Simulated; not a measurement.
# Levels of the substitutional impurity P_O in B2O3 (Cmc2_1)

Aim: at which Fermi levels does P_O in B2O3 (Cmc2_1) change its charge? The model is a cell of 40 host atoms with 1 O taken out and 1 P put in.

Method: place-levels on PBE0 form with 0.329 exact exchange runs: charge-transition levels and formation energies with image-charge correction and potential alignment at the atomic sites.

Report form: the programs' logs are mostly left out.

## (1) Set-up

The cell holds 40 atoms: 16 B, 23 O and 1 P. Its edges and angles: a = 6.203 Å, b = 8.851 Å, c = 9.090 Å, α = 40.4°, β = 67.7°, γ = 71.9°. It derives from B2O3 (space group Cmc2_1). Nearest the centre at fractional (0.622, 0.378, 0.622): P24 at 0.00 Å, B8 at 1.38 Å, B10 at 1.38 Å, O31 at 2.37 Å, O36 at 2.37 Å, O35 at 2.41 Å, O29 at 2.41 Å, O26 at 2.44 Å.

Screening for the image-charge correction: ε∞ = (3.12, 2.97, 3.02), ε0 = (6.32, 6.24, 6.26), from a response run on this crystal (DFPT, PBEsol) at that run's own cell.

The cell's shortest repeat is 6.2 Å.

## (2) What was run first

A transition level is the Fermi level at which two charge states cost the same, so each charge needs its own total energy.

The cell holds 1 electron more than the neutral one, with a uniform background that keeps it neutral on the whole.

One of the inputs; charge, spin and start change from state to state.

qm1.ideal/input.yaml reads:

```yaml
crystal:
  lattice:
    - [0.0, -4.62425029, -4.13440522]
    - [7.82613652, 0.0, -4.13440522]
    - [7.82613652, -4.62425029, 0.0]
  atoms:
    - { symbol: B, position: [0.05418, 0.378129, 0.287008] }
    - { symbol: B, position: [0.05418, 0.378129, 0.787008] }
    - { symbol: B, position: [0.55418, 0.878129, 0.287008] }
    - { symbol: B, position: [0.55418, 0.878129, 0.787008] }
    - { symbol: B, position: [0.128129, 0.80418, 0.030683] }
    - { symbol: B, position: [0.128129, 0.80418, 0.530683] }
    - { symbol: B, position: [0.628129, 0.30418, 0.030683] }
    - { symbol: B, position: [0.628129, 0.30418, 0.530683] }
[... 28 atom lines left out ...]
    - { symbol: O, position: [0.251141, 0.330254, 0.379151] }
    - { symbol: O, position: [0.251141, 0.330254, 0.879151] }
    - { symbol: O, position: [0.751141, 0.830254, 0.379151] }
    - { symbol: O, position: [0.751141, 0.830254, 0.879151] }
  supercell: [1, 1, 1]
  defects: [{ substitution: { at: 23, symbol: P } }]
total_charge: -1
basis:
  ecutwfc: 420
  xc_grid: 2
hamiltonian:
  xc: pbesol
kpoints:
  mp_grid: { grid: [1, 1, 1] }
scf:
  occupations: { method: fermi_dirac, width: 0.01 }
  max_iter: 100
output:
  forces: true
  charged_corrections:
    epsilon: [3.12, 2.97, 3.02]
    static_epsilon: [6.32, 6.24, 6.26]
    defect_position: [0.622402, 0.377588, 0.622412]
  eigenvalues: true
checkpoint:
  write: "../qm1.ideal.run"
  compress: false
  write_wavefunctions: false
  write_every: 100000
```

Command:

```bash
dft run input.yaml --threads 4 --pin off --max-ram 9420MiB --backend cpu --events-out ev --progress --plain --runs-dir out
```

Exact exchange opens the gap and lessens the self-interaction that spreads bound carriers; this run is a single point, since a relaxation would cost many times more.

The run of this state that the levels use, under PBE0 form with 0.329 exact exchange:

qm1.hyb/input.yaml reads:

```yaml
crystal:
  checkpoint: "../qm1.relax.run"
  host: checkpoint
total_charge: -1
basis:
  ecutwfc: 420
  xc_grid: 2
hamiltonian:
  xc: { preset: pbe0, exx: 0.329 }
kpoints:
  mp_grid: { grid: [1, 1, 1] }
scf:
  occupations: { method: fixed }
  max_iter: 100
output:
  forces: true
  charged_corrections:
    epsilon: [3.12, 2.97, 3.02]
    static_epsilon: [6.32, 6.24, 6.26]
    defect_position: [0.622402, 0.377588, 0.622412]
  eigenvalues: true
  eigenstates: { localisation: true }
  populations: true
checkpoint:
  read: "../qm1.relax.run"
  write: "../qm1.hyb.run"
  compress: false
  write_wavefunctions: false
  write_every: 100000
```

First single points under PBEsol at the zone centre alone; times on 4 threads of Arm Neoverse V1, shared host:

```
charge  moment (μB)  occupations    outcome   time
    −1            0  fermi-dirac  converged  1.7 s
     0            1  fermi-dirac  converged  6.8 s
```

Relaxations under PBEsol at the zone centre alone; times on 4 threads of Arm Neoverse V1, shared host:

```
charge  moment (μB)  occupations    outcome  steps  largest displacement against the far atoms (Å)   time
    −1            0        fixed  converged      8                                            0.63  8.7 s
     0            1        fixed  converged      8                                            0.62   17 s
```

Single points under PBE0 form with 0.329 exact exchange at the zone centre alone; times on 4 threads of Arm Neoverse V1, shared host:

```
charge  moment (μB)  occupations    outcome  time
    −1            0        fixed  converged  19 s
     0            1        fixed  converged  45 s
```

Distances (Å) from P24 to the nearest atoms after relaxation with PBEsol:

```
charge  moment (μB)      1.      2.      3.      4.      5.      6.
    −1            0  B 1.79  B 1.79  O 2.55  O 2.55  O 2.76  O 2.84
     0            1  B 1.85  B 1.85  O 2.55  O 2.55  O 2.76  O 2.77
```

## (3) Placing the levels, PBEsol, the zone centre alone

levels.ideal.yaml reads:

```yaml
host:
  run: host.ideal.run
states: [qm1.ideal.run, q0_M1.ideal.run]
chemical_potentials:
  O:
    energy: -558.282649
    dataset: "<sha256 of the dataset>"
  P:
    energy: -740.035931
    dataset: <sha256 of the dataset>
```

Command:

```bash
dft place-levels levels.ideal.yaml -- --threads 4 --pin off --max-ram 9420MiB
```

Wall time 0.08 s (4 threads of Arm Neoverse V1, shared host).

Under PBEsol the gap is 8.40 eV, (0/−1) 4.13 eV.

## (4) A changed set-up

In this try the input is made faulty on purpose, to show what that does.

A choice is tested by changing it alone.

levels.ideal.try.yaml is levels.ideal.yaml with these lines changed:

```diff
+epsilon: 1.0001
+static_epsilon: 1.0001
```

Command:

```bash
dft place-levels levels.ideal.try.yaml -- --threads 4 --pin off --max-ram 9420MiB
```

Run time: 0.08 s. Hardware: 4 threads of Arm Neoverse V1, shared host.

The change: no screening of the image charge.

Levels in eV above the valence top; the changed ones are not the defect's:

```
           gap (eV)  (0/−1)
  changed      8.40    5.47
as set up      8.40    4.13
```

The largest shift is 1.33 eV.

## (5) Levels against the band edges, PBEsol, the zone centre alone

levels.relax.yaml is levels.ideal.try.yaml with these lines changed:

```diff
-  run: host.ideal.run
-states: [qm1.ideal.run, q0_M1.ideal.run]
+  run: host.relax.run
+states: [qm1.relax.run, q0_M1.relax.run]
-epsilon: 1.0001
-static_epsilon: 1.0001
```

Command:

```bash
dft place-levels levels.relax.yaml -- --threads 4 --pin off --max-ram 9420MiB
```

Run time: 0.09 s. Hardware: 4 threads of Arm Neoverse V1, shared host.

Under PBEsol the gap is 8.41 eV, (0/−1) 4.57 eV.

## (6) Placing the levels, PBEsol, one point at (¼, ¼, ¼)

The energy is taken again at one point at (¼, ¼, ¼), on the same structure.

qm1.quarter/input.yaml, as its differences from qm1.hyb/input.yaml of step 2:

```diff
@@ -8,5 +8,5 @@
 hamiltonian:
-  xc: { preset: pbe0, exx: 0.329 }
+  xc: pbesol
 kpoints:
-  mp_grid: { grid: [1, 1, 1] }
+  mp_grid: { grid: [1, 1, 1], shift: [0.25, 0.25, 0.25] }
 scf:
@@ -25,3 +25,3 @@
   read: "../qm1.relax.run"
-  write: "../qm1.hyb.run"
+  write: "../qm1.quarter.run"
   compress: false
```

Run time: 3.2 s. Hardware: 4 threads; peak memory 0.56 GiB; 11 s of CPU time.

levels.quarter.yaml is levels.relax.yaml with these lines changed:

```diff
-  run: host.relax.run
-states: [qm1.relax.run, q0_M1.relax.run]
+  run: host.quarter.run
+states: [qm1.quarter.run, q0_M1.quarter.run]
+geometry_from:
+  qm1.quarter.run: qm1.relax.run
+  q0_M1.quarter.run: q0_M1.relax.run
+  host.quarter.run: host.relax.run
```

Command:

```bash
dft place-levels levels.quarter.yaml -- --threads 4 --pin off --max-ram 9420MiB
```

Under PBEsol the gap is 8.41 eV, (0/−1) 4.53 eV; the stage before (PBEsol, at other k-points) gave a gap of 8.41 eV and levels within 0.04 eV of these.

## (7) Another choice

levels.quarter.try.yaml is levels.quarter.yaml with these lines changed:

```diff
+epsilon: [3.12, 2.97, 3.02]
+static_epsilon: [3.12, 2.97, 3.02]
```

Command:

```bash
dft place-levels levels.quarter.try.yaml -- --threads 4 --pin off --max-ram 9420MiB
```

Wall time 0.14 s (4 threads of Arm Neoverse V1, shared host).

The change: the electronic dielectric constant for relaxed ions.

Levels in eV above the valence top; the changed ones are not the defect's:

```
           gap (eV)  (0/−1)
  changed      8.41    4.87
as set up      8.41    4.53
```

The largest shift is 0.34 eV.

## (8) Placing the levels, PBEsol, a 2×2×2 shifted mesh

The energy is taken again at a 2×2×2 shifted mesh, on the same structure.

qm1.mesh/input.yaml reads:

```yaml
crystal:
  checkpoint: "../qm1.relax.run"
  host: checkpoint
total_charge: -1
basis:
  ecutwfc: 420
  xc_grid: 2
hamiltonian:
  xc: pbesol
kpoints:
  mp_grid: { grid: [2, 2, 2], shift: [0.5, 0.5, 0.5] }
scf:
  occupations: { method: fixed }
  max_iter: 100
output:
  forces: true
  charged_corrections:
    epsilon: [3.12, 2.97, 3.02]
    static_epsilon: [6.32, 6.24, 6.26]
    defect_position: [0.622402, 0.377588, 0.622412]
  eigenvalues: true
checkpoint:
  read: "../qm1.relax.run"
  write: "../qm1.mesh.run"
  compress: false
  write_wavefunctions: false
  write_every: 100000
```

Elapsed: 8.4 s, on 4 threads; peak memory 1 GiB.

levels.mesh.yaml reads:

```yaml
host:
  run: host.mesh.run
states: [qm1.mesh.run, q0_M1.mesh.run]
geometry_from:
  qm1.mesh.run: qm1.relax.run
  q0_M1.mesh.run: q0_M1.relax.run
  host.mesh.run: host.relax.run
chemical_potentials:
  O:
    energy: -558.282649
    dataset: "<sha256 of the dataset>"
  P:
    energy: -740.035931
    dataset: <sha256 of the dataset>
```

Command:

```bash
dft place-levels levels.mesh.yaml -- --threads 4 --pin off --max-ram 9420MiB
```

The job ended after 0.13 s (4 threads).

Under PBEsol the gap is 8.42 eV, (0/−1) 4.41 eV.

## (9) Levels against the band edges, PBEsol, a 2×2×2 Γ-centred mesh

The energy is taken again at a 2×2×2 Γ-centred mesh, on the same structure.

qm1.mesh0/input.yaml, as its differences from qm1.mesh/input.yaml of step 8:

```diff
@@ -10,3 +10,3 @@
 kpoints:
-  mp_grid: { grid: [2, 2, 2], shift: [0.5, 0.5, 0.5] }
+  mp_grid: { grid: [2, 2, 2] }
 scf:
@@ -23,3 +23,3 @@
   read: "../qm1.relax.run"
-  write: "../qm1.mesh.run"
+  write: "../qm1.mesh0.run"
   compress: false
```

Elapsed: 7.3 s, on 4 threads; peak memory 1.2 GiB; 28 s of CPU time.

levels.mesh0.yaml reads:

```yaml
host:
  run: host.mesh0.run
states: [qm1.mesh0.run, q0_M1.mesh0.run]
geometry_from:
  qm1.mesh0.run: qm1.relax.run
  q0_M1.mesh0.run: q0_M1.relax.run
  host.mesh0.run: host.relax.run
chemical_potentials:
  O:
    energy: -558.282649
    dataset: "<sha256 of the dataset>"
  P:
    energy: -740.035931
    dataset: <sha256 of the dataset>
```

Command:

```bash
dft place-levels levels.mesh0.yaml -- --threads 4 --pin off --max-ram 9420MiB
```

It took 0.15 s on 4 threads.

Under PBEsol the gap is 8.42 eV, (0/−1) 4.42 eV; the stage before (PBEsol, at other k-points) gave a gap of 8.42 eV and levels within 0.01 eV of these.

## (10) Placing the levels, PBEsol, a 3×3×3 Γ-centred mesh

The energy is taken again at a 3×3×3 Γ-centred mesh, on the same structure.

qm1.mesh3/input.yaml, as its differences from qm1.mesh0/input.yaml of step 9:

```diff
@@ -10,3 +10,3 @@
 kpoints:
-  mp_grid: { grid: [2, 2, 2] }
+  mp_grid: { grid: [3, 3, 3] }
 scf:
@@ -23,3 +23,3 @@
   read: "../qm1.relax.run"
-  write: "../qm1.mesh0.run"
+  write: "../qm1.mesh3.run"
   compress: false
```

Run time: 27 s. Hardware: 4 threads; peak memory 1.3 GiB; 1.8 min of CPU time.

levels.mesh3.yaml reads:

```yaml
host:
  run: host.mesh3.run
states: [qm1.mesh3.run, q0_M1.mesh3.run]
geometry_from:
  qm1.mesh3.run: qm1.relax.run
  q0_M1.mesh3.run: q0_M1.relax.run
  host.mesh3.run: host.relax.run
chemical_potentials:
  O:
    energy: -558.282649
    dataset: "<sha256 of the dataset>"
  P:
    energy: -740.035931
    dataset: <sha256 of the dataset>
```

Command:

```bash
dft place-levels levels.mesh3.yaml -- --threads 4 --pin off --max-ram 9420MiB
```

It took 0.16 s on 4 threads.

Under PBEsol the gap is 8.42 eV, (0/−1) 4.41 eV; the stage before (PBEsol, at other k-points) gave a gap of 8.42 eV and levels within 0.01 eV of these.

## (11) Another choice

Another version of the file is tried.

levels.mesh3.try.yaml is levels.mesh3.yaml with these lines changed:

```diff
-  run: host.mesh3.run
+  run: qm1.mesh3.run
-  host.mesh3.run: host.relax.run
```

Command:

```bash
dft place-levels levels.mesh3.try.yaml -- --threads 4 --pin off --max-ram 9420MiB
```

Elapsed: 0.06 s, on 4 threads of Arm Neoverse V1, shared host.

The change: a defect cell named as host.

The command refused this file.

## (12) Placing the levels, PBE0 form with 0.329 exact exchange

A charged cell interacts with its images and the background, and its potential has another zero than the host's. place-levels removes the first by a point-charge model, screened by the static dielectric constant since the ions have relaxed around the charge, and the second by comparing potentials at atoms far from the defect.

The host is a run of the defect-free crystal in the same cutoffs, grids and k-points, so that basis and sampling errors cancel in part in the differences. The host is run in a cell of 20 atoms on a matching mesh. Its band edges are searched through the zone by a band path, so the gap is smaller than, or equal to, that on the mesh.

levels.hyb.yaml reads:

```yaml
host:
  run: host.hyb.run
states: [qm1.hyb.run, q0_M1.hyb.run]
geometry_from:
  qm1.hyb.run: qm1.relax.run
  q0_M1.hyb.run: q0_M1.relax.run
  host.hyb.run: host.relax.run
```

Command:

```bash
dft place-levels levels.hyb.yaml -- --threads 4 --pin off --max-ram 9420MiB
```

Wall time 0.16 s (4 threads).

Under PBE0 form with 0.329 exact exchange the gap is 12.25 eV, (0/−1) 6.89 eV.

Levels between the charges placed, in eV above the valence top:

```
                                     gap (eV)  (0/−1)
PBE0 form with 0.329 exact exchange     12.25    6.89
```

Corrections by state:

```
charge  moment (μB)  image terms and alignment (eV)  band filling (eV)                               ε used  over the lowest of its charge, as the program ranks them, band filling apart (eV)
     0          1.0                           0.000                  -                                    -                                                                              0.000
    −1          0.0                           0.184                  -  principal values (6.24, 6.26, 6.32)                                                                              0.000
```

From the program's caveats on the states, each cut to its opening words:

- charge 0 (1 μB), −1: its only k-point is the zone centre, where a defect's energies can be off by tenths of an eV or more
- charge 0 (1 μB): its sublattices stand up to 0.0890 Å off the host's, which by the two runs' forces adds about +0.07 eV to its energy against the host's, and moves the band [...]
- charge 0 (1 μB): its displacements don't fall off away from the defect: farther atoms stand 0.062 Å off the host's places
- charge 0 (1 μB): flagged: stability check not made
- charge −1: how wide its charge is, is not read beside other atoms or cores, and a band state would take no correction
- charge −1: the far atoms show a dipole or second moment of the defect's charge, for which the correction takes or leaves out 0.09 eV: further moments aren't read, and the [...]
- charge −1: its sublattices stand up to 0.0948 Å off the host's, which by the two runs' forces adds about +0.03 eV to its energy against the host's, and moves the band [...]
- charge −1: its displacements don't fall off away from the defect: farther atoms stand 0.064 Å off the host's places

## (13) The ladder

Levels between neighbouring charges, in eV above each run's own valence top:

```
                                                                             gap (eV)  (0/−1)  CPU time a state at this stage (restarts are quicker than cold starts)
                                   PBEsol on ideal sites, zone centre alone      8.40    4.13                                                                    16 s
                                    PBEsol, zone centre alone (relaxations)      8.41    4.57                                                                    47 s
                                                          PBEsol, (¼, ¼, ¼)      8.41    4.53                                                                    26 s
                                                 PBEsol, 2×2×2 shifted mesh      8.42    4.41                                                                    51 s
                                               PBEsol, 2×2×2 Γ-centred mesh      8.42    4.42                                                                    45 s
                                               PBEsol, 3×3×3 Γ-centred mesh      8.42    4.41                                                                 2.8 min
PBE0 form with 0.329 exact exchange on PBEsol structures, zone centre alone     12.25    6.89                                                                 1.9 min
```

## (14) Results

| Item | Value |
| --- | --- |
| gap of the host | 12.25 eV (PBE0 form with 0.329 exact exchange) |
| level (0/minus 1) | 6.89 eV above the valence top |
| lowest of the charges placed, just above the valence top (0.02 eV) | 0 |
| lowest of the charges placed, just below the conduction bottom (0.02 eV) | −1 |

Of the charges placed (−1 and 0), the lowest changes at 6.89 eV (0/−1) above the valence top, in a gap of 12.25 eV. Charges above 0 and below −1 were not placed, so these runs say nothing of levels that involve them. States placed: 0 at 1 μB; −1 at 0 μB. Other spin states or structures, where not listed, weren't placed. Under PBEsol, the change of sampling (one point at (¼, ¼, ¼) against a 3×3×3 Γ-centred mesh) moves a level by 0.12 eV, which is the scale of doubt on levels at the coarser sampling. Under PBEsol, the change of sampling (one point at (¼, ¼, ¼) against a 2×2×2 Γ-centred mesh) moves a level by 0.11 eV, which is the scale of doubt on levels at the coarser sampling. Under PBEsol, the change of sampling (one point at (¼, ¼, ¼) against a 2×2×2 shifted mesh) moves a level by 0.12 eV, which is the scale of doubt on levels at the coarser sampling. Under PBEsol, the change of sampling (the zone centre alone against a 3×3×3 Γ-centred mesh) moves a level by 0.16 eV, which is the scale of doubt on levels at the coarser sampling. Under PBEsol, the change of sampling (the zone centre alone against a 2×2×2 Γ-centred mesh) moves a level by 0.15 eV, which is the scale of doubt on levels at the coarser sampling. Under PBEsol, the change of sampling (the zone centre alone against a 2×2×2 shifted mesh) moves a level by 0.16 eV, which is the scale of doubt on levels at the coarser sampling. Keep in mind: sampling at the zone centre alone can move energies of charged and open-shell states by tenths of an eV or more in cells of this size; the images are only 6.2 Å apart; the structures are those of PBEsol; force components of up to 0.34 eV/Å remain in a run at the final settings.

[Logs are printed without paths, hosts, clocks, repeated set-up lines and the standing remarks that a program may print on its own settings, such as how far it seeks lower states.]

[Hosts, paths, dates, database ids (printed as entryN), source tags and the programs' standing remarks are cut or masked in the printed files.]

[Where a table of states has a column of steps, it counts the stored structures, which are thinned; the runs took as many ionic steps or more.]

[A defect's name tells the site on which it was built; relaxed atoms can leave that site.]

[For some hosts the program warned that the k-mesh of the response run may be too coarse for force constants and the static dielectric constant; such warnings are not shown here.]
